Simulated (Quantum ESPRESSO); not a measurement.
# BAs (F-43m): a volume series of phonon spectra, part 3 of 8

Aim: how the vibrations of BAs shift with volume, and the expansion that follows.

What experiment has found for this phase:
- volume expansion coefficient 11.55 1e-6/K near room temperature (given in “Basic Physical Properties of Cubic Boron Arsenide (three times its linear coefficient)”, 2019, arxiv:1911.11281)
- volume expansion coefficient 10.8 1e-6/K near room temperature (given in “Thermal expansion coefficients of high thermal conducting BAs and BP materials (three times its linear coefficient)”, 2019, arxiv:1906.04101)

Quantum ESPRESSO 7.5; DFT LDA, scalar-relativistic, plane waves, GBRV ultrasoft pseudopotentials.

So far. Step 2 (Probe on a coarse mesh): The start is under -3.1 GPa at this level and looks like an insulator or semiconductor on this mesh. Step 3 (Finding the static equilibrium): After the last step pw.x solved the final cell once more on a basis chosen for it, which moves the energy without moving the atoms.

## (4) Ground state at this cell

A tight ground state at this cell gives the energy of this member; its pressure is the stress at this cutoff, which can carry an offset from the finite basis.

Contents of scf.in:

```
&CONTROL
  calculation = 'scf'
  prefix      = 'x'
  outdir      = './tmp'
  pseudo_dir  = './pseudo'
  tprnfor     = .true.
  tstress     = .true.
/
&SYSTEM
  ibrav       = 0
  nat         = 2
  ntyp        = 2
  ecutwfc     = 30.0
  ecutrho     = 180.0
  occupations = 'fixed'
  nbnd        = 6
/
&ELECTRONS
  conv_thr         = 1.0d-12
  mixing_beta      = 0.7
  electron_maxstep = 100
/
ATOMIC_SPECIES
 B      10.8100  B.upf
 As     74.9216  As.upf
CELL_PARAMETERS angstrom
     0.000000000    2.371260870    2.371260870
     2.371260870    0.000000000    2.371260870
     2.371260870    2.371260870    0.000000000
ATOMIC_POSITIONS crystal
 B      0.000000000   0.000000000   0.000000000
 As     0.250000000   0.250000000   0.250000000
K_POINTS automatic
 12 12 12 0 0 0
```

The run is started by

```bash
OMP_NUM_THREADS=1 mpirun -n 8 pw.x -nk 8 -in scf.in > scf.out
```

The log of the run:

```text
[banner, memory and clock lines left out]
Program PWSCF v.7.5

     Message from routine setup:
     using ibrav=0 with symmetry is DISCOURAGED, use correct ibrav instead

     G-vector sticks info

     bravais-lattice index     =            0
     lattice parameter (alat)  =       6.3371  a.u.
     unit-cell volume          =     179.9553 (a.u.)^3
     number of atoms/cell      =            2
     number of atomic types    =            2
     number of electrons       =         8.00
     number of Kohn-Sham states=            6
     kinetic-energy cutoff     =      30.0000  Ry
     charge density cutoff     =     180.0000  Ry
     scf convergence threshold =      1.0E-12
     mixing beta               =       0.7000
     number of iterations used =            8  plain     mixing
     Exchange-correlation= SLA  PZ   NOGX NOGC
                           (   1   1   0   0   0   0   0)

     celldm(1)=   6.337139  celldm(2)=   0.000000  celldm(3)=   0.000000
     celldm(4)=   0.000000  celldm(5)=   0.000000  celldm(6)=   0.000000

     crystal axes: (cart. coord. in units of alat)
               a(1) = (   0.000000   0.707107   0.707107 )
               a(2) = (   0.707107   0.000000   0.707107 )
               a(3) = (   0.707107   0.707107   0.000000 )

     reciprocal axes: (cart. coord. in units 2 pi/alat)
               b(1) = ( -0.707107  0.707107  0.707107 )
               b(2) = (  0.707107 -0.707107  0.707107 )
               b(3) = (  0.707107  0.707107 -0.707107 )

     PseudoPot. # 1 for B  read from file:
     ./pseudo/B.upf
     Pseudo is Ultrasoft + core correction, Zval =  3.0
     Using radial grid of  781 points,  4 beta functions with:
                l(1) =   0
                l(2) =   0
                l(3) =   1
                l(4) =   1
     Q(r) pseudized with  8 coefficients,  rinner =    1.100   1.100   1.100

     PseudoPot. # 2 for As read from file:
     ./pseudo/As.upf
     Pseudo is Ultrasoft + core correction, Zval =  5.0
     Using radial grid of  875 points,  6 beta functions with:
                l(1) =   0
                l(2) =   0
                l(3) =   1
                l(4) =   1
                l(5) =   2
                l(6) =   2
     Q(r) pseudized with  8 coefficients,  rinner =    1.300   1.300   1.300
                                                       1.300   1.300

     atomic species   valence    mass     pseudopotential
     B                 3.00    10.81000     B ( 1.00)
     As                5.00    74.92160     As( 1.00)

     24 Sym. Ops. (no inversion) found

   Cartesian axes

     site n.     atom                  positions (alat units)
         1        B      tau(   1) = (   0.0000000   0.0000000   0.0000000  )
         2        As     tau(   2) = (   0.3535534   0.3535534   0.3535534  )

     number of k points=    72
                       cart. coord. in units 2pi/alat
        k(    1) = (   0.0000000   0.0000000   0.0000000), wk =   0.0011574
        k(    2) = (   0.0589256   0.0589256  -0.0589256), wk =   0.0092593
        k(    3) = (   0.1178511   0.1178511  -0.1178511), wk =   0.0092593
        k(    4) = (   0.1767767   0.1767767  -0.1767767), wk =   0.0092593
        k(    5) = (   0.2357023   0.2357023  -0.2357023), wk =   0.0092593
        k(    6) = (   0.2946278   0.2946278  -0.2946278), wk =   0.0092593
        k(    7) = (  -0.3535534  -0.3535534   0.3535534), wk =   0.0046296
        k(    8) = (   0.1178511   0.0000000  -0.0000000), wk =   0.0069444
        k(    9) = (   0.1767767   0.0589256  -0.0589256), wk =   0.0277778
        k(   10) = (   0.2357023   0.1178511  -0.1178511), wk =   0.0277778
        k(   11) = (   0.2946278   0.1767767  -0.1767767), wk =   0.0277778
        k(   12) = (   0.3535534   0.2357023  -0.2357023), wk =   0.0277778
        k(   13) = (  -0.2946278  -0.4124790   0.4124790), wk =   0.0277778
        k(   14) = (  -0.2357023  -0.3535534   0.3535534), wk =   0.0277778
        k(   15) = (  -0.1767767  -0.2946278   0.2946278), wk =   0.0277778
        k(   16) = (  -0.1178511  -0.2357023   0.2357023), wk =   0.0277778
[...]
k(   65) = (  -0.2357023  -0.4714045   0.7071068), wk =   0.0277778
        k(   66) = (  -0.1767767  -0.4124790   0.6481812), wk =   0.0555556
        k(   67) = (  -0.1178511  -0.3535534   0.5892557), wk =   0.0277778
        k(   68) = (  -0.1178511  -0.4714045   0.7071068), wk =   0.0277778
        k(   69) = (  -0.0589256  -0.4124790   0.6481812), wk =   0.0555556
        k(   70) = (   0.0000000  -0.3535534   0.5892557), wk =   0.0277778
        k(   71) = (  -0.7071068   0.2357023   0.0000000), wk =   0.0138889
        k(   72) = (  -0.7071068   0.3535534   0.0000000), wk =   0.0069444

     Dense  grid:     7391 G-vectors     FFT dimensions: (  27,  27,  27)

     Smooth grid:     4015 G-vectors     FFT dimensions: (  24,  24,  24)

     Initial potential from superposition of free atoms

     starting charge       7.9996, renormalised to       8.0000
     Starting wfcs are    8 randomized atomic wfcs

     per-process dynamical memory:    11.7 Mb

     Self-consistent Calculation

     iteration #  1     ecut=    30.00 Ry     beta= 0.70
     Davidson diagonalization with overlap
     ethr =  1.00E-02,  avg # of iterations =  2.6

     total energy              =     -46.14729611 Ry
     estimated scf accuracy    <       0.15129691 Ry

     iteration #  2     ecut=    30.00 Ry     beta= 0.70
     Davidson diagonalization with overlap
     ethr =  1.89E-03,  avg # of iterations =  2.1

     total energy              =     -46.18390879 Ry
     estimated scf accuracy    <       0.03733435 Ry

     iteration #  3     ecut=    30.00 Ry     beta= 0.70
     Davidson diagonalization with overlap
     ethr =  4.67E-04,  avg # of iterations =  1.9

     total energy              =     -46.19046340 Ry
     estimated scf accuracy    <       0.00037719 Ry

     iteration #  4     ecut=    30.00 Ry     beta= 0.70
     Davidson diagonalization with overlap
     ethr =  4.71E-06,  avg # of iterations =  5.9

     total energy              =     -46.19071168 Ry
     estimated scf accuracy    <       0.00012666 Ry

     iteration #  5     ecut=    30.00 Ry     beta= 0.70
     Davidson diagonalization with overlap
     ethr =  1.58E-06,  avg # of iterations =  2.2

     total energy              =     -46.19074171 Ry
     estimated scf accuracy    <       0.00000077 Ry

     iteration #  6     ecut=    30.00 Ry     beta= 0.70
     Davidson diagonalization with overlap
     ethr =  9.65E-09,  avg # of iterations =  5.8

     total energy              =     -46.19074318 Ry
[...]
ethr =  1.09E-11,  avg # of iterations =  5.8

     total energy              =     -46.19074325 Ry
     estimated scf accuracy    <          4.0E-09 Ry

     iteration #  9     ecut=    30.00 Ry     beta= 0.70
     Davidson diagonalization with overlap
     ethr =  1.09E-11,  avg # of iterations =  2.5

     total energy              =     -46.19074326 Ry
     estimated scf accuracy    <          2.6E-11 Ry

     iteration # 10     ecut=    30.00 Ry     beta= 0.70
     Davidson diagonalization with overlap
     ethr =  3.27E-13,  avg # of iterations =  2.7

     total energy              =     -46.19074326 Ry
     estimated scf accuracy    <          2.3E-12 Ry

     iteration # 11     ecut=    30.00 Ry     beta= 0.70
     Davidson diagonalization with overlap
     ethr =  1.00E-13,  avg # of iterations =  2.1

     End of self-consistent calculation

          k = 0.0000 0.0000 0.0000 (   531 PWs)   bands (ev):

    -6.9304   8.6647   8.6647   8.6647  11.9614  11.9614

          k = 0.0589 0.0589-0.0589 (   528 PWs)   bands (ev):

    -6.8143   7.6201   8.4411   8.4411  12.1344  12.2566

          k = 0.1179 0.1179-0.1179 (   513 PWs)   bands (ev):

    -6.4699   5.6776   7.9703   7.9703  12.0536  12.8677

          k = 0.1768 0.1768-0.1768 (   507 PWs)   bands (ev):

    -5.9118   3.6667   7.4967   7.4967  11.8409  13.3570

          k = 0.2357 0.2357-0.2357 (   492 PWs)   bands (ev):

    -5.1809   1.8346   7.1271   7.1271  11.6512  13.5222

          k = 0.2946 0.2946-0.2946 (   498 PWs)   bands (ev):

    -4.4065   0.3806   6.8966   6.8966  11.5299  13.4899

          k =-0.3536-0.3536 0.3536 (   502 PWs)   bands (ev):

    -4.0010  -0.2541   6.8188   6.8188  11.4891  13.4553

          k = 0.1179 0.0000-0.0000 (   523 PWs)   bands (ev):

    -6.7755   7.9630   8.0244   8.0244  11.5610  12.7713

          k = 0.1768 0.0589-0.0589 (   511 PWs)   bands (ev):

    -6.5069   6.3095   7.4870   7.8640  11.6202  13.0810

          k = 0.2357 0.1179-0.1179 (   502 PWs)   bands (ev):

    -6.0187   4.3468   7.0186   7.4093  11.9525  13.1268

          k = 0.2946 0.1768-0.1768 (   504 PWs)   bands (ev):

    -5.3402   2.4697   6.6962   6.9088  12.0142  13.2618

          k = 0.3536 0.2357-0.2357 (   496 PWs)   bands (ev):

    -4.5578   0.8792   6.4865   6.5486  11.9483  13.3098

          k =-0.2946-0.4125 0.4125 (   499 PWs)   bands (ev):

    -3.9623  -0.0903   6.1925   6.5787  11.9184  13.3541

          k =-0.2357-0.3536 0.3536 (   496 PWs)   bands (ev):

    -4.1061   0.1298   6.0554   6.7783  11.9624  13.4998

          k =-0.1768-0.2946 0.2946 (   502 PWs)   bands (ev):

    -4.8206   1.3671   6.0915   7.1267  12.0761  13.5749

          k =-0.1179-0.2357 0.2357 (   503 PWs)   bands (ev):

    -5.5852   3.0763   6.3112   7.5884  12.2394  13.2938

          k =-0.0589-0.1768 0.1768 (   507 PWs)   bands (ev):

[...]
k =-0.0000-0.1179 0.1179 (   513 PWs)   bands (ev):

[...]
k = 0.2357 0.0000-0.0000 (   504 PWs)   bands (ev):

[...]
k = 0.2946 0.0589-0.0589 (   504 PWs)   bands (ev):

[...]
k = 0.3536 0.1179-0.1179 (   503 PWs)   bands (ev):

[...]
k = 0.4125 0.1768-0.1768 (   503 PWs)   bands (ev):

[...]
k =-0.2357-0.4714 0.4714 (   508 PWs)   bands (ev):

[...]
k =-0.1768-0.4125 0.4125 (   499 PWs)   bands (ev):

[...]
k =-0.1179-0.3536 0.3536 (   502 PWs)   bands (ev):

[...]
k =-0.0589-0.2946 0.2946 (   504 PWs)   bands (ev):

[...]
k = 0.0000-0.2357 0.2357 (   503 PWs)   bands (ev):

[...]
k = 0.3536 0.0000 0.0000 (   504 PWs)   bands (ev):

[...]
k = 0.4125 0.0589-0.0589 (   497 PWs)   bands (ev):

[...]
k = 0.4714 0.1179-0.1179 (   500 PWs)   bands (ev):

[...]
k =-0.1768-0.5303 0.5303 (   497 PWs)   bands (ev):

[...]
k =-0.1179-0.4714 0.4714 (   505 PWs)   bands (ev):

[...]
k =-0.0589-0.4125 0.4125 (   501 PWs)   bands (ev):

[...]
k = 0.0000-0.3536 0.3536 (   500 PWs)   bands (ev):

[...]
k = 0.4714 0.0000-0.0000 (   500 PWs)   bands (ev):

[...]
k = 0.5303 0.0589-0.0589 (   493 PWs)   bands (ev):

[...]
k =-0.1179-0.5893 0.5893 (   489 PWs)   bands (ev):

[...]
k =-0.0589-0.5303 0.5303 (   496 PWs)   bands (ev):

[...]
k = 0.5893 0.0000-0.0000 (   488 PWs)   bands (ev):

[...]
k = 0.0000-0.5893 0.5893 (   494 PWs)   bands (ev):

[...]
k =-0.7071 0.0000 0.0000 (   492 PWs)   bands (ev):

[...]
k = 0.2357 0.1179 0.0000 (   508 PWs)   bands (ev):

[...]
k = 0.2946 0.1768-0.0589 (   502 PWs)   bands (ev):

[...]
k = 0.3536 0.2357-0.1179 (   502 PWs)   bands (ev):

[...]
k = 0.3536 0.1179 0.0000 (   504 PWs)   bands (ev):

[...]
k = 0.4125 0.1768-0.0589 (   499 PWs)   bands (ev):

[...]
k = 0.0000-0.2357 0.3536 (   507 PWs)   bands (ev):

[...]
k = 0.4714 0.1179-0.0000 (   491 PWs)   bands (ev):

[...]
k =-0.1179-0.5893 0.7071 (   492 PWs)   bands (ev):

[...]
k =-0.0589-0.5303 0.6482 (   492 PWs)   bands (ev):

[...]
k =-0.0000-0.4714 0.5893 (   491 PWs)   bands (ev):

[...]
k =-0.7071 0.1179-0.0000 (   494 PWs)   bands (ev):

[...]
k =-0.2357-0.4714 0.7071 (   501 PWs)   bands (ev):

[...]
k =-0.1768-0.4125 0.6482 (   496 PWs)   bands (ev):

[...]
k =-0.1179-0.3536 0.5893 (   500 PWs)   bands (ev):

[...]
k =-0.1179-0.4714 0.7071 (   499 PWs)   bands (ev):

    -3.0978   0.9584   3.3491   4.1622  12.3456  13.0387

          k =-0.0589-0.4125 0.6482 (   498 PWs)   bands (ev):

    -2.6957   0.6516   2.8696   3.9602  12.8171  14.4016

          k = 0.0000-0.3536 0.5893 (   499 PWs)   bands (ev):

    -2.8422   0.7843   2.6978   4.2792  13.1184  15.0238

          k =-0.7071 0.2357 0.0000 (   490 PWs)   bands (ev):

    -2.5653   0.4657   3.3840   3.5713  12.4392  12.6250

          k =-0.7071 0.3536 0.0000 (   488 PWs)   bands (ev):

    -2.5195   0.6254   3.0271   3.3202  13.8882  14.7025

     highest occupied, lowest unoccupied level (ev):     8.6647    9.7695

!    total energy              =     -46.19074326 Ry
     estimated scf accuracy    <          1.6E-14 Ry

     The total energy is the sum of the following terms:
     one-electron contribution =       6.83336606 Ry
     hartree contribution      =       1.22752242 Ry
     xc contribution           =     -34.17329655 Ry
     ewald contribution        =     -20.07833519 Ry

     convergence has been achieved in  11 iterations

     Forces acting on atoms (cartesian axes, Ry/au):

     atom    1 type  1   force =     0.00000000    0.00000000   -0.00000000
     atom    2 type  2   force =    -0.00000000   -0.00000000    0.00000000

     Total force =     0.000000     Total SCF correction =     0.000000

     Computing stress (Cartesian axis) and pressure

          total   stress  (Ry/bohr**3)                   (kbar)     P=       -0.68
  -0.00000461  -0.00000000   0.00000000           -0.68       -0.00        0.00
   0.00000000  -0.00000461   0.00000000            0.00       -0.68        0.00
   0.00000000   0.00000000  -0.00000461            0.00        0.00       -0.68

     XML data file, charge density, pseudopotentials, collected wavefunctions
```

Elapsed: 1.8 s, on 8 MPI ranks of Arm Neoverse V1, shared host; 13 s of CPU time.

This step gave:

```yaml
pressure: -0.068 GPa
gap_on_the_k_mesh: 1.105 eV
```

On a basis chosen for the relaxed cell the pressure is -0.068 GPa, small enough for phonons.

(Part 3 of 8 ends here.)

[Logs are printed without paths, hosts, clocks, repeated set-up lines and the standing remarks that a program may print on its own settings, such as how far it seeks lower states.]

[Hosts, paths, dates, database ids (printed as entryN), source tags and the programs' standing remarks are cut or masked in the printed files.]

[A step with changed settings may run another functional than the one named; its input shows which.]

[Of the runs on displaced cells, only some may be shown.]
